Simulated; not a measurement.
## Optical spectrum of MnH2O2 (model structure), level by level

Settings are changed, step by step, from a base run on MnH2O2 (model structure). The structure is a model built here, which may or may not match a known phase.

Main program and level: unnamed code; DFT, PBE+U, plane-wave PAW, default files, scalar-relativistic, independent-particle optical response without local fields.

This is a report of a sequence of runs, with most program output left out.

## (1) Starting point

The cell holds 5 atoms: 1 Mn, 2 O and 2 H. Cell: a = 3.164 Å, b = 3.164 Å, c = 31.699 Å, α = 90.0°, β = 90.0°, γ = 59.8°. All Mg replaced by Mn in a single layer of MgH2O2. Vacuum lies along c. The height across the vacuum is the one that the program set for its solve, not the one typed.

## (2) Relaxation

The structure was built or cut out here, so it is relaxed before any spectrum is computed.

This step: DFT, PBE+U, plane-wave PAW, default files, scalar-relativistic, relaxation.

Input file input.yaml:

```yaml
crystal:
  lattice:
    - [3.16369879, 0.0, 0.0]
    - [1.59233085, 2.73376525, 0.0]
    - [0.0, 0.0, 19.97103023]
  atoms:
    - { symbol: Mn, position: [0.32734111, 0.33081311, 0.5], spin: 4.0 }
    - { symbol: O, position: [0.0, 0.0, 0.55225591] }
    - { symbol: O, position: [0.65815421, 0.65815421, 0.44774409] }
    - { symbol: H, position: [0.91421383, 0.07616783, 0.59888556] }
    - { symbol: H, position: [0.58198638, 0.74394038, 0.40111444] }
  periodic: [true, true, false]
magnetization:
  spin_polarized: true
kpoints:
  mp_grid: { grid: [10, 10, 1] }
scf:
  occupations: { method: fermi_dirac, width: 0.05 }
hamiltonian:
  xc: pbe
  pseudopotentials: { kind: paw }
  hubbard: [{ species: Mn, l: d, u_eff: 3.9 }]
output:
  forces: true
  stress: true
relax:
  f_tol: 0.02
  max_steps: 50
  cell: {}
```

Started as:

```sh
dft run input.yaml --threads 4 --pin off --max-ram 8192MiB --backend cpu --events-out ev --progress --plain --runs-dir out
```

It took 72 s on 4 threads of Intel Xeon Platinum 8488C (Sapphire Rapids), shared host; peak memory 0.99 GiB.

With the open boundary the program solves in a cell lengthened to 31.7 Å along the normal; volumes below are of that cell.

Relaxation path:

```csv
step,energy less that of the first step (eV),largest force component (eV/Å),volume (Å³)
1,0.0000,1.3161,274.16
2,-0.2905,0.4827,289.49
3,-0.3648,0.2527,306.22
4,-0.3440,1.1849,307.75
5,-0.3698,0.0766,306.93
6,-0.3753,0.0069,308.62
7*,-0.4270,0.0148,308.62
8,-0.4283,0.0966,313.98
9,-0.4276,0.0016,315.53
10*,-0.4332,0.0003,315.53
10*,-0.4332,0.0003,315.53
```

Relaxation steps marked * repeat the geometry before them on a plane-wave basis chosen anew for their cell, so energy and pressure can jump there. Relaxation step 4 was tried and not accepted.

The run keeps the 2 symmetry operations that it works with, so distortions that break them were not tested.

```csv
cell as run,before,after,change
a (Å),3.164,3.391,+7.2 %
b (Å),3.164,3.391,+7.2 %
γ (°),59.78,59.98,+0.3 %
```

The atoms that moved most (Å, along periodic axes as changes of fractional coordinates times the final cell, across vacuum about the mean position):

```csv
atom,dx,dy,dz,length
H5,0.079,-0.143,-0.060,0.174
H4,0.084,-0.140,0.060,0.174
O2,-0.077,0.084,0.025,0.116
O3,-0.034,0.109,-0.025,0.116
Mn1,-0.052,0.091,0.000,0.105
```

Final coordinates:

```cif
data_structure
_symmetry_space_group_name_H-M 'P 1'
_symmetry_Int_Tables_number 1
_cell_length_a 3.3905
_cell_length_b 3.3905
_cell_length_c 31.6994
_cell_angle_alpha 90.000
_cell_angle_beta 90.000
_cell_angle_gamma 59.984
_cell_volume 315.53
loop_
_atom_site_label
_atom_site_type_symbol
_atom_site_fract_x
_atom_site_fract_y
_atom_site_fract_z
_atom_site_occupancy
Mn1 Mn 0.29634 0.36181 0.31501 1
O2 O 0.96303 0.02850 0.34871 1
O3 O 0.62966 0.69512 0.28131 1
H4 H 0.96298 0.02847 0.37920 1
H5 H 0.62968 0.69518 0.25081 1
```

The relaxation ends with a largest force component of 3.4e-4 eV/Å.

## (3) Spectrum

With the density converged, the vertical transitions are summed over the zone.

This step: DFT, PBE+U, plane-wave PAW, default files, scalar-relativistic, independent-particle optical response without local fields.

Input file input.yaml:

```yaml
crystal:
  lattice:
    - [3.3904999965, -0.0060245319, 0.0]
    - [1.7012770313, 2.9327773498, 0.0]
    - [0.0, 0.0, 19.07]
  atoms:
    - { symbol: Mn, position: [0.2963448491, 0.3618093629, 0.5], spin: 4.0 }
    - { symbol: O, position: [-0.0369655249, 0.0284981988, 0.5560172469] }
    - { symbol: O, position: [0.6296560132, 0.6951197369, 0.4439827531] }
    - { symbol: H, position: [0.9629762406, 0.02847026, 0.6067116715] }
    - { symbol: H, position: [0.629683952, 0.6951779714, 0.3932883285] }
magnetization:
  spin_polarized: true
kpoints:
  mp_grid: { grid: [9, 9, 1] }
scf:
  occupations: { method: gaussian, width: 0.02 }
hamiltonian:
  xc: pbe
  pseudopotentials: { kind: paw }
  hubbard: [{ species: Mn, l: d, u_eff: 3.9 }]
output:
  optics:
    e_range: [0, 12]
    de: 0.05
    sigma: 0.1
    nscf_kmesh: { grid: [12, 12, 1] }
    bands: { spectra_wanted_up_to: 12 }
```

Wall time 36 s (4 threads); peak memory 1.7 GiB; 2.3 min of CPU time.

Numbers from this step:

```
magnetization                                         : 5.000 μB
absolute magnetization                                : 5.000 μB
site moments                                          : 4.314, 0.02409, 0.02409, 0.003072, 0.003072 μB
static polarisability along x                         : 0.8887 Å
onset (0.5 % absorbance, or the direct gap if higher) : 3.488 eV
least direct gap on the mesh                          : 1.538 eV
bands summed                                          : 48
spectra valid up to                                   : 16.76 eV
program's estimate of the k-sum error in Im epsilon   : 0.13 %
electrons in the f-sum                                : 10.07
```

The absorbance of the free sheet, E ∥ x or y has structure finer than the step of the table below, so its rows give means over 0.5 eV, whole bins alone (the curve runs from 0 to 12 eV). Peaks (eV: height): 8.25: 5.65, 8.70: 6.00, 9.95: 3.93.

Table of absorbance of the free sheet, E ∥ x or y by photon energy; means over each step:

```csv
photon energy (eV),"absorbance of the free sheet, E ∥ x or y (%)"
1.0,0
1.5,0.0119
2.0,0.130
2.5,0.419
3.0,0.342
3.5,0.738
4.0,1.45
4.5,1.15
5.0,1.06
5.5,1.40
6.0,1.48
6.5,2.59
7.0,3.73
7.5,4.18
8.0,5.17
8.5,4.96
9.0,5.46
9.5,3.56
10.0,3.58
10.5,3.41
11.0,4.81
11.5,5.43
```

## (4) Functional LDA

The cell stays as it is, so only the potential changes with the functional.

This step: DFT, LDA+U, plane-wave PAW, default files, scalar-relativistic, independent-particle optical response without local fields.

input.yaml, as its differences from that of step 3:

```diff
@@ -18,3 +18,3 @@
 hamiltonian:
-  xc: pbe
+  xc: lda
   pseudopotentials: { kind: paw }
```

Elapsed: 37 s, on 4 threads; peak memory 1.7 GiB.

Read-outs, printed or worked out from the files:

* site moments: 4.288, 0.02476, 0.02476, 0.002712, 0.002712 μB
* static polarisability along x: 0.9514 Å
* onset (0.5 % absorbance, or the direct gap if higher): 2.294 eV
* strongest absorbance peak: 11.84 eV
* peak absorbance: 7.133 %
* least direct gap on the mesh: 1.496 eV
* bands summed: 47
* spectra valid up to: 16.73 eV
* program's estimate of the k-sum error in Im epsilon: 0.15 %
* electrons in the f-sum: 10.12

The absorbance of the free sheet has structure finer than the step of the table below, so its rows give means over 0.5 eV, whole bins alone (the curve runs from 0 to 12 eV). Peaks (eV: height): base run 8.25: 5.65, 8.70: 6.00, 9.95: 3.93; functional LDA 7.95: 5.96, 8.55: 5.81, 9.85: 4.23, 11.85: 7.13.

The runs together. Table of absorbance of the free sheet by photon energy; means over each step:

```csv
photon energy (eV),base run (%),functional LDA (%)
1.0,0,0
1.5,0.0119,0.0169
2.0,0.130,0.128
2.5,0.419,0.517
3.0,0.342,0.429
3.5,0.738,0.827
4.0,1.45,1.66
4.5,1.15,1.35
5.0,1.06,1.19
5.5,1.40,1.58
6.0,1.48,1.84
6.5,2.59,3.42
7.0,3.73,3.94
7.5,4.18,4.73
8.0,5.17,5.36
8.5,4.96,5.06
9.0,5.46,4.80
9.5,3.56,3.58
10.0,3.58,3.88
10.5,3.41,3.76
11.0,4.81,5.23
11.5,5.43,6.23
```

The static polarisability goes from 0.889 to 0.951 Å, the least direct gap goes from 1.54 to 1.50 eV and the onset goes from 3.49 to 2.29 eV, at about the same cost.

## (5) Line width, 0.03 eV

Only the lines' width or shape changes, not the transitions.

This step: DFT, PBE+U, plane-wave PAW, default files, scalar-relativistic, independent-particle optical response without local fields.

input.yaml, as its differences from that of step 4:

```diff
@@ -18,3 +18,3 @@
 hamiltonian:
-  xc: lda
+  xc: pbe
   pseudopotentials: { kind: paw }
@@ -25,3 +25,3 @@
     de: 0.05
-    sigma: 0.1
+    sigma: 0.03
     nscf_kmesh: { grid: [12, 12, 1] }
```

The job ended after 39 s (4 threads; peak memory 1.7 GiB).

This step gave:

| Property | Result |
| --- | --- |
| site moments | 4.314, 0.02409, 0.02409, 0.003072, 0.003072 μB |
| static polarisability along x | 0.8889 Å |
| onset (0.5 % absorbance, or the direct gap if higher) | 2.248 eV |
| least direct gap on the mesh | 1.538 eV |
| spectra valid up to | 16.78 eV |
| program's estimate of the k-sum error in Im epsilon | 0.1 % |
| electrons in the f-sum | 9.957 |

The absorbance of the free sheet has structure finer than the step of the table below, so its rows give means over 0.25 eV, whole bins alone (the curve runs from 0 to 12 eV). Peaks (eV: height): base run 8.250: 5.65, 8.700: 6.00, 9.950: 3.93; line width, 0.03 eV 6.850: 4.74, 7.100: 4.47, 8.300: 6.10, 8.700: 6.91, 9.950: 4.18, 11.100: 5.35, 11.800: 7.09.

The runs together. Absorbance of the free sheet against photon energy; means over each step:

```csv
photon energy (eV),base run (%),"line width, 0.03 eV (%)"
1.25,1.3e-5,0
1.50,0.00664,0.00483
1.75,0.0458,0.0466
2.00,0.0942,0.0836
2.25,0.361,0.379
2.50,0.424,0.422
2.75,0.371,0.370
3.00,0.340,0.340
3.25,0.326,0.324
3.50,0.630,0.597
3.75,1.46,1.51
4.00,1.43,1.42
4.25,1.33,1.34
4.50,1.14,1.13
4.75,1.01,1.00
5.00,0.992,0.970
5.25,1.38,1.40
5.50,1.43,1.43
5.75,1.29,1.26
6.00,1.53,1.55
6.25,1.70,1.63
6.50,2.61,2.64
6.75,3.66,3.77
7.00,3.63,3.56
7.25,3.73,3.70
7.50,4.14,4.11
7.75,4.78,4.84
8.00,5.09,5.04
8.25,5.41,5.55
8.50,4.43,4.15
8.75,5.75,5.91
9.00,5.54,5.56
9.25,4.58,4.59
9.50,3.48,3.47
9.75,3.31,3.24
10.00,3.74,3.80
10.25,3.21,3.21
10.50,3.25,3.18
10.75,4.30,4.36
11.00,4.83,4.84
11.25,4.95,4.92
11.50,5.27,5.23
11.75,6.53,6.61
```

The static polarisability stays at 0.889 Å, the least direct gap stays at 1.54 eV and the onset goes from 3.49 to 2.25 eV, at about the same cost.

## (6) A changed input

In this try the input is made faulty on purpose, to show what that does.

input.yaml, as its differences from that of step 5:

```diff
@@ -17,2 +17,3 @@
   occupations: { method: gaussian, width: 0.02 }
+  max_iter: 60
 hamiltonian:
@@ -25,4 +26,5 @@
     de: 0.05
-    sigma: 0.03
-    nscf_kmesh: { grid: [12, 12, 1] }
+    sigma: 0.1
+    nscf_kmesh: { grid: [1, 1, 1] }
     bands: { spectra_wanted_up_to: 12 }
+    kdotp_interpolation: "off"
```

It took 6.5 s on 4 threads; peak memory 0.67 GiB; 23 s of CPU time.

The run finished. A setting was moved off its sound value on purpose, so it serves as a test and not as the result.

The fault put into the input: one k-point with the interpolation off (output.optics.kdotp_interpolation = "off" and output.optics.nscf_kmesh.grid = [1, 1, 1]).

The base run's input doesn't have this fault.

The static polarisability goes from 0.889 to 3.46 Å and the least direct gap stays at 1.54 eV, in 18 % of the base run's time.

The absorbance of the free sheet has structure finer than the step of the table below, so its rows give means over 0.25 eV, whole bins alone (the curve runs from 0 to 12 eV). Peaks (eV: height): sound run 8.250: 5.65, 8.700: 6.00, 9.950: 3.93; this run 2.200: 18.1, 3.600: 34.3, 5.850: 23.8, 6.350: 31.5, 6.800: 18.5, 9.000: 20.2, 10.650: 19.8.

The runs together. Absorbance of the free sheet against photon energy; means over each step:

```csv
photon energy (eV),sound run (%),this run (%)
1.25,1.3e-5,0
1.50,0.00664,0
1.75,0.0458,1.6e-4
2.00,0.0942,2.43
2.25,0.361,11.0
2.50,0.424,0.183
2.75,0.371,0
3.00,0.340,0
3.25,0.326,0.340
3.50,0.630,22.3
3.75,1.46,20.2
4.00,1.43,6.58
4.25,1.33,2.20
4.50,1.14,3.6e-4
4.75,1.01,0.00609
5.00,0.992,3.54
5.25,1.38,8.88
5.50,1.43,0.377
5.75,1.29,12.9
6.00,1.53,5.85
6.25,1.70,14.9
6.50,2.61,11.0
6.75,3.66,10.9
7.00,3.63,6.44
7.25,3.73,1.49
7.50,4.14,6.28
7.75,4.78,6.03
8.00,5.09,2.48
8.25,5.41,7.92
8.50,4.43,6.64
8.75,5.75,6.32
9.00,5.54,14.9
9.25,4.58,3.18
9.50,3.48,0.00200
9.75,3.31,0
10.00,3.74,0
10.25,3.21,0.0113
10.50,3.25,7.70
10.75,4.30,14.3
11.00,4.83,5.93
11.25,4.95,3.64
11.50,5.27,0.398
11.75,6.53,5.15
```

## (7) Uniaxial strain, x +2.0 %

Deforming the cell changes overlaps and with them gaps and oscillator strengths.

input.yaml, the sections that differ from step 6:

```yaml
crystal:
  lattice:
    - [3.4583099964, -0.0060245319, 0.0]
    - [1.7353025719, 2.9327773498, 0.0]
    - [0.0, 0.0, 19.07]
  atoms:
    - { symbol: Mn, position: [0.2963448491, 0.3618093629, 0.5], spin: 4.0 }
    - { symbol: O, position: [-0.0369655249, 0.0284981988, 0.5560172469] }
    - { symbol: O, position: [0.6296560132, 0.6951197369, 0.4439827531] }
    - { symbol: H, position: [0.9629762406, 0.02847026, 0.6067116715] }
    - { symbol: H, position: [0.629683952, 0.6951779714, 0.3932883285] }
scf:
  occupations: { method: gaussian, width: 0.02 }
output:
  optics:
    e_range: [0, 12]
    de: 0.05
    sigma: 0.1
    nscf_kmesh: { grid: [12, 12, 1] }
    bands: { spectra_wanted_up_to: 12 }
# magnetization, kpoints, hamiltonian: as in step 6
```

Run time: 63 s. Hardware: 4 threads; peak memory 2.5 GiB; 4.1 min of CPU time.

Numbers from this step:

- site moments: 4.318, 0.02283, 0.02283, 0.002854, 0.002854 μB
- static polarisability along x: 0.8803 Å
- onset (0.5 % absorbance, or the direct gap if higher): 3.491 eV
- strongest absorbance peak: 11.68 eV
- peak absorbance: 6.764 %
- least direct gap on the mesh: 1.613 eV
- bands summed: 48
- spectra valid up to: 16.73 eV
- program's estimate of the k-sum error in Im epsilon: 0.11 %
- electrons in the f-sum: 9.976

The atoms keep their fractional positions in the strained cell; they aren't relaxed.

The static polarisability goes from 0.889 to 0.880 Å, the least direct gap goes from 1.54 to 1.61 eV and the onset stays at 3.49 eV, at 1.7 times the base run's time.

## (8) Functional r2SCAN

Against step 3, at the same geometry, the functional and the cutoff change.

One rung up from the GGA: a meta-GGA.

This step: DFT, r2SCAN+U, plane-wave PAW, default files, scalar-relativistic, independent-particle optical response without local fields.

input.yaml, as its differences from that of step 7:

```diff
@@ -2,4 +2,4 @@
   lattice:
-    - [3.4583099964, -0.0060245319, 0.0]
-    - [1.7353025719, 2.9327773498, 0.0]
+    - [3.3904999965, -0.0060245319, 0.0]
+    - [1.7012770313, 2.9327773498, 0.0]
     - [0.0, 0.0, 19.07]
@@ -18,3 +18,3 @@
 hamiltonian:
-  xc: pbe
+  xc: r2scan
   pseudopotentials: { kind: paw }
```

Total energies of two functionals don't compare. The cutoff isn't typed and follows the default for these files.

It took 76 s on 4 threads; peak memory 2.2 GiB.

Numbers from this step:

| Property | Result |
| --- | --- |
| absolute magnetization | 5.001 μB |
| site moments | 4.367, 0.02314, 0.02314, 0.002626, 0.002626 μB |
| static polarisability along x | 0.7307 Å |
| onset (0.5 % absorbance, or the direct gap if higher) | 4.174 eV |
| strongest absorbance peak | 9.655 eV |
| peak absorbance | 6.102 % |
| least direct gap on the mesh | 2.261 eV |
| bands summed | 46 |
| spectra valid up to | 17.15 eV |
| program's estimate of the k-sum error in Im epsilon | 0.14 % |
| electrons in the f-sum | 10.01 |

The absorbance of the free sheet has structure finer than the step of the table below, so its rows give means over 0.5 eV, whole bins alone (the curve runs from 0 to 12 eV). Peaks (eV: height): base run 8.25: 5.65, 8.70: 6.00, 9.95: 3.93; functional r2SCAN 8.95: 5.21, 9.65: 6.10, 10.15: 6.00.

The runs together. Table of absorbance of the free sheet by photon energy; means over each step:

```csv
photon energy (eV),base run (%),functional r2SCAN (%)
1.0,0,0
1.5,0.0119,0
2.0,0.130,4.4e-4
2.5,0.419,0.0403
3.0,0.342,0.257
3.5,0.738,0.359
4.0,1.45,0.391
4.5,1.15,1.35
5.0,1.06,1.30
5.5,1.40,1.06
6.0,1.48,1.31
6.5,2.59,1.40
7.0,3.73,1.84
7.5,4.18,2.30
8.0,5.17,3.17
8.5,4.96,3.90
9.0,5.46,4.68
9.5,3.56,5.40
10.0,3.58,5.50
10.5,3.41,5.16
11.0,4.81,3.47
11.5,5.43,4.11
```

The static polarisability goes from 0.889 to 0.731 Å, the least direct gap goes from 1.54 to 2.26 eV and the onset goes from 3.49 to 4.17 eV, at 2.1 times the base run's time.

## (9) Runs side by side

Missteps, static runs and runs along another axis are left out of this table.

Times are for 4 threads of Intel Xeon Platinum 8488C (Sapphire Rapids), shared host. The runs compared:

```csv
no.,run,static polarisability along x (Å),"onset (0.5 % absorbance, or the direct gap if higher) (eV)",least direct gap on the mesh (eV),time,memory (GiB)
1,spectrum,0.8887,3.488,1.538,36 s,1.7
2,functional LDA,0.9514,2.294,1.496,37 s,1.7
3,"line width, 0.03 eV",0.8889,2.248,1.538,39 s,1.7
4,"uniaxial strain, x +2.0 %",0.8803,3.491,1.613,63 s,2.5
5,functional r2SCAN,0.7307,4.174,2.261,76 s,2.2
```

## (10) Results

* static polarisability along x: 0.889 Å
* onset (0.5 % absorbance, or the direct gap if higher): 3.49 eV

In words: The static polarisability, missteps apart, moves most in “functional r2SCAN” (-18 %) and “functional LDA” (+7 %). It changes by under 1 % in “uniaxial strain, x +2.0 %” and “line width, 0.03 eV”. The absorbance passes 0.5 % only at 3.49 eV, 1.95 eV above the least direct gap: the lowest transitions are weak or forbidden for this polarisation, or few states take part. Across the runs of step 9 the static polarisability along x runs from 0.731 Å (functional r2SCAN) to 0.951 Å (functional LDA), while the wall time spans a factor of 2.1. Excitons and phonon-assisted transitions are missing, and so are local fields. In the base run ε includes the program's bounded estimate of what the bands above those summed add. The magnetic state comes from one start and need not be the lowest. In the base run the cell is 19.1 Å high, and the in-plane polarisability is (ε − 1) times that height over 4π; a run in another cell uses its own height.

[Logs are printed without paths, hosts, clocks, repeated set-up lines and the standing remarks that a program may print on its own settings, such as how far it seeks lower states.]

[Hosts, paths, dates, database ids (printed as entryN), source tags and the programs' standing remarks are cut or masked in the printed files.]
